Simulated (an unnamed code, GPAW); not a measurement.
# Energy-loss spectra of NiO2 (model structure) at finite momentum

Aim: the loss function of NiO2 (model structure) against energy and momentum transfer, as electron energy-loss or inelastic X-ray scattering sees it. The structure is a model built here, which may or may not match a known phase. The cell is first relaxed with the unnamed code.

Calculated with GPAW 26.7.0; DFT, PBE, plane-wave PAW (GPAW data sets), scalar-relativistic, RPA, finite momentum transfer.

### Step 1. Set-up

The cell holds 3 atoms: 1 Ni and 2 O. Cell: a = 2.617 Å, b = 2.617 Å, c = 27.528 Å, α = 90.0°, β = 90.0°, γ = 60.0°. All S replaced by O in a single layer of NiS2. Vacuum lies along c. The height across the vacuum is the one that the program set for its solve, not the one typed.

### Step 2. Relaxation

The structure was built or cut out here, so it is relaxed before any spectrum is computed.

This step: DFT, PBE, plane-wave PAW, default files, scalar-relativistic, relaxation (unnamed code).

Contents of input.yaml:

```yaml
crystal:
  lattice:
    - [2.6170470187, 0.0, 0.0]
    - [1.3085235094, 2.2664292011, 0.0]
    - [0.0, 0.0, 18.36015207]
  atoms:
    - { symbol: Ni, position: [0.3333333333, 0.3333333333, 0.5], spin: 1.0 }
    - { symbol: O, position: [0.0, 0.0, 0.55076472] }
    - { symbol: O, position: [0.6666666667, 0.6666666667, 0.44923528] }
  periodic: [true, true, false]
magnetization:
  spin_polarized: true
kpoints:
  mp_grid: { grid: [10, 10, 1] }
scf:
  occupations: { method: fermi_dirac, width: 0.05 }
hamiltonian:
  xc: pbe
output:
  forces: true
  stress: true
  write_density: true
  write_potential: true
  elf: true
  volumetric_format: npy
relax:
  f_tol: 0.02
  max_steps: 50
  cell: {}
```

Started as:

```console
> dft run input.yaml --threads 1 --pin off --max-ram 4096MiB --backend cpu --events-out ev --progress --plain --runs-dir out
```

Numbers of over 12 decimals in the logs are rounded to 6 here.

What it wrote:

```text
[...]
cell:  # Å, volume = 189.6326 Å³
    - [2.820346, -3.111008315054195e-11, 0]
    - [1.410173, 2.442491, 0]
    - [0, 0, 27.528192]
  atoms:
    - { symbol: Ni, position: [0.333333, 0.333333, 0.333479] }
    - { symbol: O, position: [0, 2.0459630202771052e-19, 0.367706] }
    - { symbol: O, position: [0.666667, 0.666667, 0.299252] }
[key lines of the parts left out:]
SCF converged after 12 iterations
Magnetization: 0.0000 μB (15.0000 up, 15.0000 down)
Free energy (F): -6971.761368 eV
Fermi energy:    -7.438161 eV
P = ½ c Tr σ = 0.0265 N/m
```

Run time: 77 s. Hardware: 1 thread of Arm Neoverse V1, shared host; peak memory 0.47 GiB.

With the open boundary the program solves in a cell lengthened to 27.5 Å along the normal; volumes below are of that cell.

The steps of the relaxation:

```
step  energy less that of the first step (eV)  largest force component (eV/Å)  volume (Å³)
   1                                   0.0000                          2.5637       163.28
   2                                  -0.4436                          1.4070       172.92
   3                                  -0.6486                          0.3414       184.33
   4                                  -0.6559                          0.0787       186.46
   5                                  -0.6561                          0.0037       186.58
  6*                                  -0.7120                          0.0127       186.58
   7                                  -0.7145                          0.0114       189.11
   8                                  -0.7141                          0.0018       189.63
  9*                                  -0.7172                          0.0020       189.63
```

Relaxation steps marked * repeat the geometry before them on a plane-wave basis chosen anew for their cell, so energy and pressure can jump there.

Forces are held to the 12 operations that the run works with; a distortion that breaks them can't arise in this run.

```
cell as run  before  after  change
      a (Å)   2.617  2.820  +7.8 %
      b (Å)   2.617  2.820  +7.8 %
```

The atoms that moved most (Å, along periodic axes as changes of fractional coordinates times the final cell, across vacuum about the mean position):

```
atom     dx     dy      dz  length
  O3  0.000  0.000  -0.010   0.010
  O2  0.000  0.000   0.010   0.010
```

The relaxed structure:

```cif
data_structure
_symmetry_space_group_name_H-M 'P 1'
_symmetry_Int_Tables_number 1
_cell_length_a 2.8203
_cell_length_b 2.8203
_cell_length_c 27.5282
_cell_angle_alpha 90.000
_cell_angle_beta 90.000
_cell_angle_gamma 60.000
_cell_volume 189.63
loop_
_atom_site_label
_atom_site_type_symbol
_atom_site_fract_x
_atom_site_fract_y
_atom_site_fract_z
_atom_site_occupancy
Ni1 Ni 0.33333 0.33333 0.33348 1
O2 O 0.00000 0.00000 0.36771 1
O3 O 0.66667 0.66667 0.29925 1
```

The relaxation ends with a largest force component of 0.0020 eV/Å. The starting moments have collapsed: the run ends non-magnetic.

### Step 3. Ground state

First the ground state: is it a metal or has it a gap?

This step: DFT, PBE, plane-wave PAW (GPAW data sets), scalar-relativistic, ground state (GPAW 26.7.0).

The cell differs from the one that the last finished run ended in (c 27.528 → 18.360 Å).

Contents of gs.py:

```python
from ase import Atoms
from ase.dft.bandgap import bandgap
from gpaw import GPAW, PW, FermiDirac

atoms = Atoms(['Ni', 'O', 'O'],
              cell=[[2.820346039302, -0.000000000029, 0.000000000000],
                    [1.410173019676, 2.442491317484, 0.000000000000],
                    [0.000000000000, 0.000000000000, 18.360152070000]],
              scaled_positions=[[0.333333333333, 0.333333333333, 0.500000000000],
                                [1.000000000000, 0.000000000000, 0.551318638800],
                                [0.666666666667, 0.666666666667, 0.448681361200]],
              pbc=[True, True, False])
atoms.set_initial_magnetic_moments([1.0, 0.0, 0.0])
atoms.calc = GPAW(mode=PW(400), xc='PBE', kpts={'size': (9, 9, 1), 'gamma': True},
                  occupations=FermiDirac(0.05), maxiter=150, txt='gs.txt')
print('energy (eV)', atoms.get_potential_energy())
print('Fermi level (eV)', atoms.calc.get_fermi_level())
print('valence electrons', atoms.calc.get_number_of_electrons())
print('gap (eV)', bandgap(atoms.calc, output=None)[0])
print('direct gap (eV)', bandgap(atoms.calc, direct=True, output=None)[0])
print('moments', atoms.get_magnetic_moments().round(3).tolist())
atoms.calc.write('gs.gpw')
```

Started as:

```console
> OMP_NUM_THREADS=1 python gs.py
```

What it wrote:

```text
__  _  _
 | _ |_)|_||  |
 |__||  | ||/\| - 26.7.0

Versions:
  Python: 3.12.14
  ASE:    3.29.0
  Numpy:  2.5.5
  Scipy:  1.18.1
  Libxc:  7.0.0

Input parameters:
  mode=PW(ecut=400.0),
  kpts=MonkhorstPack(size=(9, 9, 1), gamma=True),
  maxiter=150,
  occupations=Occupations(name='fermi-dirac', width=0.05, fixmagmom=False),
  xc=XC(name='PBE')

Diagonalizing LCAO Hamiltonian
Converting LCAO to pw mode

          O
[...]
|         19 |         3.881 |     0.000 |         3.881 |     0.000 |

Gap: 1.378 eV
Transition (v -> c):
  (s=0, k=1, n=13, [0.11, 0.11, 0.00]) -> (s=1, k=3, n=14, [0.22, 0.22, 0.00])
Direct/indirect transitions are different
Direct gap: 1.512 eV
Transition at: (s=0->1, k=3, n=13, [0.22, 0.22, 0.00])
vacuum-level: 2.765  # V

--- standard output ---
energy (eV) -15.944151
Fermi level (eV) -4.605144
valence electrons 28.0
gap (eV) 1.378357
direct gap (eV) 1.511917
moments [-0.0, 0.0, 0.0]
[key lines of the parts left out:]
Converged in 13 steps
Free energy:     -15.944151
dipole moment: (-13.370894, -7.719689, 0.000009)  # |e|*Ang
```

This step gave:

| Item | Value |
| --- | --- |
| energy | -15.94 eV |
| Fermi energy | -4.605 eV |
| gap on the k-mesh | 1.378 eV |
| direct gap on the mesh | 1.512 eV |
| electrons | 28 |

There is a gap, 1.38 eV on this mesh (points off the mesh can give less).

### Step 4. Bands for the response

At the fixed density, many empty bands are solved on the mesh of the response, since the spectrum sums over them.

This step: DFT, PBE, plane-wave PAW (GPAW data sets), scalar-relativistic, bands at fixed density (GPAW 26.7.0).

Contents of nscf.py:

```python
from ase.dft.bandgap import bandgap
from gpaw import GPAW, FermiDirac

calc = GPAW('gs.gpw').fixed_density(kpts={'size': (26, 26, 1), 'gamma': True}, nbands=48, convergence={'bands': 42},
                                    occupations=FermiDirac(0.001), txt='nscf.txt')
print('gap (eV)', bandgap(calc, output=None)[0])
print('direct gap (eV)', bandgap(calc, direct=True, output=None)[0])
print('top band over the Fermi level (eV)', min(calc.get_eigenvalues(kpt=k)[41] for k in range(len(calc.get_ibz_k_points()))) - calc.get_fermi_level())
calc.write('full.gpw', mode='all')
```

Started as:

```console
> OMP_NUM_THREADS=1 python nscf.py
```

What it wrote:

```text
Diagonalizing LCAO Hamiltonian
Converting LCAO to pw mode
convergence criteria:
- Maximum integral of absolute [eigenst]ate change: 4e-08 eV^2 / valence electron
maximum number of iterations: 150

SCF iterations
|iter     |      energy | eigst |  dens |  magmom |
|iter:   1||             | +3.32 |       |  +0.0000|
|iter:   2||             | +2.11 |       |  +0.0000|
|iter:   3||             | +1.33 |       |  +0.0000|
[...]
|iter:  19||             | -7.23 |       |  +0.0000|
|iter:  20||             | -7.36 |       |  +0.0000|
|iter:  21||             | -7.53c|       |  +0.0000|
SCF steps: 21
  __  _  _
 | _ |_)|_||  |
 |__||  | ||/\| - 26.7.0

Versions:
  Python: 3.12.14
  ASE:    3.29.0
  Numpy:  2.5.5
  Scipy:  1.18.1
  Libxc:  7.0.0

Input parameters:
  mode=PW(ecut=400.0),
  convergence={'bands': 42},
  gpts=array([14, 14, 90]),
  kpts=MonkhorstPack(size=(26, 26, 1), gamma=True),
  maxiter=150,
  nbands=48,
  occupations=Occupations(name='fermi-dirac', width=0.001, fixmagmom=False),
  parallel={},
  xc=XC(name='PBE')

--- standard output ---
gap (eV) 1.311175
direct gap (eV) 1.509512
top band over the Fermi level (eV) 22.296414
```

Numbers from this step:

* gap on the k-mesh: 1.311 eV
* direct gap on the mesh: 1.510 eV

### Step 5. Loss at finite momentum

At finite momentum transfer the loss function −Im 1/ε shows plasmons and single-particle transitions.

This step: DFT, PBE, plane-wave PAW (GPAW data sets), scalar-relativistic, RPA, finite momentum transfer (GPAW 26.7.0).

Contents of eels.py:

```python
import numpy as np
from gpaw.response.df import DielectricFunction

df = DielectricFunction('full.gpw', frequencies={'type': 'nonlinear', 'domega0': 0.03, 'omega2': 8},
                        ecut=50,
                        eta=0.05,
                        nbands=42,
                        truncation='2D',
                        txt='df.txt')
for i, q_c in enumerate([[0.1153846154, 0.1153846154, 0.0000000000], [0.2307692308, 0.2307692308, 0.0000000000], [0.5000000000, 0.5000000000, 0.0000000000]]):
    df.get_eels_spectrum(xc='RPA', q_c=np.array(q_c), filename=f'eels_{i}.csv')
```

Started as:

```console
> OMP_NUM_THREADS=1 python eels.py
```

What it wrote:

```text
Using integrator: PointIntegrator
NonLinearFrequencyDescriptor(from 0.000 to 97.120 eV, 538 points)
Nonperiodic BCs:  [False False  True]
Using integrator: PointIntegrator
NonLinearFrequencyDescriptor(from 0.000 to 97.120 eV, 538 points)
Nonperiodic BCs:  [False False  True]

Calculating chi0 body with:
    Ground state adapter containing:
    Number of spins: 2
    Number of kpoints: 676
    Number of irreducible kpoints: 70
    Number of completely occupied states: 14
    Number of partially occupied states: 14

    Linear response parametrization:
    q_c: [0.1153846154, 0.1153846154, 0.0]
    Number of frequency points: 538
    Planewave cutoff: 50.0
    Number of bands: 42
    Number of planewaves: 107
    Broadening (eta): 0.05

Integrating chi0 body.

Symmetries of q_c:
    Direct symmetries (Uq -> q): 2
    Indirect symmetries (TUq -> q): 0
In total 2 allowed symmetries.

351 groups of equivalent kpoints. 48.076923% reduction.

Integral kind: spectral function
```

Numbers from this step:

```
centre of weight of the strongest loss peak in the window : 7.795 eV
```

The loss function −Im 1/ε(q,E) has structure finer than the step of the table below, so its rows give means over 0.5 eV, whole bins alone (the curve runs from 0 to 22.2 eV). Peaks (eV: height): q = 0.30 Å⁻¹ 7.85: 2.37; q = 0.59 Å⁻¹ 8.27: 1.56; q = 1.29 Å⁻¹ 8.70: 0.582, 9.28: 0.229, 11.03: 0.251.

The momentum lies along (0.87, 0.50, 0.00); shown as far as the bands summed reach, 22 eV; for a sheet the height is as the program scales it. Loss function −Im 1/ε(q,E) against energy loss; means over each step:

```
energy loss (eV)  q = 0.30 Å⁻¹  q = 0.59 Å⁻¹  q = 1.29 Å⁻¹
             0.5        5.5e-4        2.6e-4        1.3e-4
             1.0       0.00153        7.3e-4        3.5e-4
             1.5        0.0106       0.00582       0.00359
             2.0        0.0233        0.0128       0.00972
             2.5        0.0419        0.0248        0.0111
             3.0        0.0631        0.0245        0.0182
             3.5        0.0930        0.0291        0.0252
             4.0         0.154        0.0825        0.0221
             4.5         0.155        0.0761        0.0138
             5.0         0.223        0.0782        0.0139
             5.5         0.213        0.0677        0.0196
             6.0         0.350        0.0991        0.0629
             6.5         0.489         0.142        0.0444
             7.0         0.453         0.150        0.0437
             7.5          1.05         0.219        0.0377
             8.0          1.20         0.660        0.0553
             8.5         0.436         0.771         0.282
             9.0         0.215         0.222         0.214
             9.5         0.156         0.117         0.121
            10.0         0.106        0.0924        0.0336
            10.5         0.143        0.0802        0.0352
            11.0         0.145        0.0988         0.168
            11.5         0.133         0.123        0.0622
            12.0         0.121        0.0993        0.0364
            12.5         0.139        0.0955        0.0358
            13.0         0.139         0.103        0.0446
            13.5         0.148         0.120        0.0543
            14.0         0.154         0.117        0.0639
            14.5         0.146         0.112        0.0662
            15.0         0.148         0.112        0.0640
            15.5         0.155         0.119        0.0653
            16.0         0.185         0.118        0.0722
            16.5         0.220         0.125        0.0740
            17.0         0.267         0.145        0.0854
            17.5         0.290         0.167        0.0845
            18.0         0.308         0.175        0.0874
            18.5         0.309         0.168        0.0855
            19.0         0.305         0.177        0.0843
            19.5         0.320         0.191        0.0867
            20.0         0.338         0.201         0.102
            20.5         0.339         0.204         0.116
            21.0         0.332         0.221         0.128
            21.5         0.353         0.233         0.150
```

### Step 6. Summary of results

```yaml
centre_of_weight_of_the_strongest_loss_peak_in_the_window: 7.80 eV
```

At q = 0.30 Å⁻¹ the loss function has distinct maxima near 4.8 eV, 6.7 eV, 7.8 eV and 8.3 eV. Loss at finite momentum: the centre of weight of the main loss peak, taken over the points above half height, moves from 7.8 eV at q = 0.30 Å⁻¹ to 8.7 eV at 1.29 Å⁻¹. Heights and fine structure depend on the k-mesh and the broadening typed. The window ends at 22 eV, and stronger loss can lie above it. Excitons are missing, and the PBE gap sets the onset of loss too low as a rule. Besides steps told in other documents, this task had 1 step that the program refused or didn't finish; those not told in a step above aren't shown.

[Machine, clock and banner lines and Python warnings are left out of the logs.]

[Logs are printed without paths, hosts, clocks, repeated set-up lines and the standing remarks that a program may print on its own settings, such as how far it seeks lower states.]

[Hosts, paths, dates, database ids (printed as entryN), source tags and the programs' standing remarks are cut or masked in the printed files.]
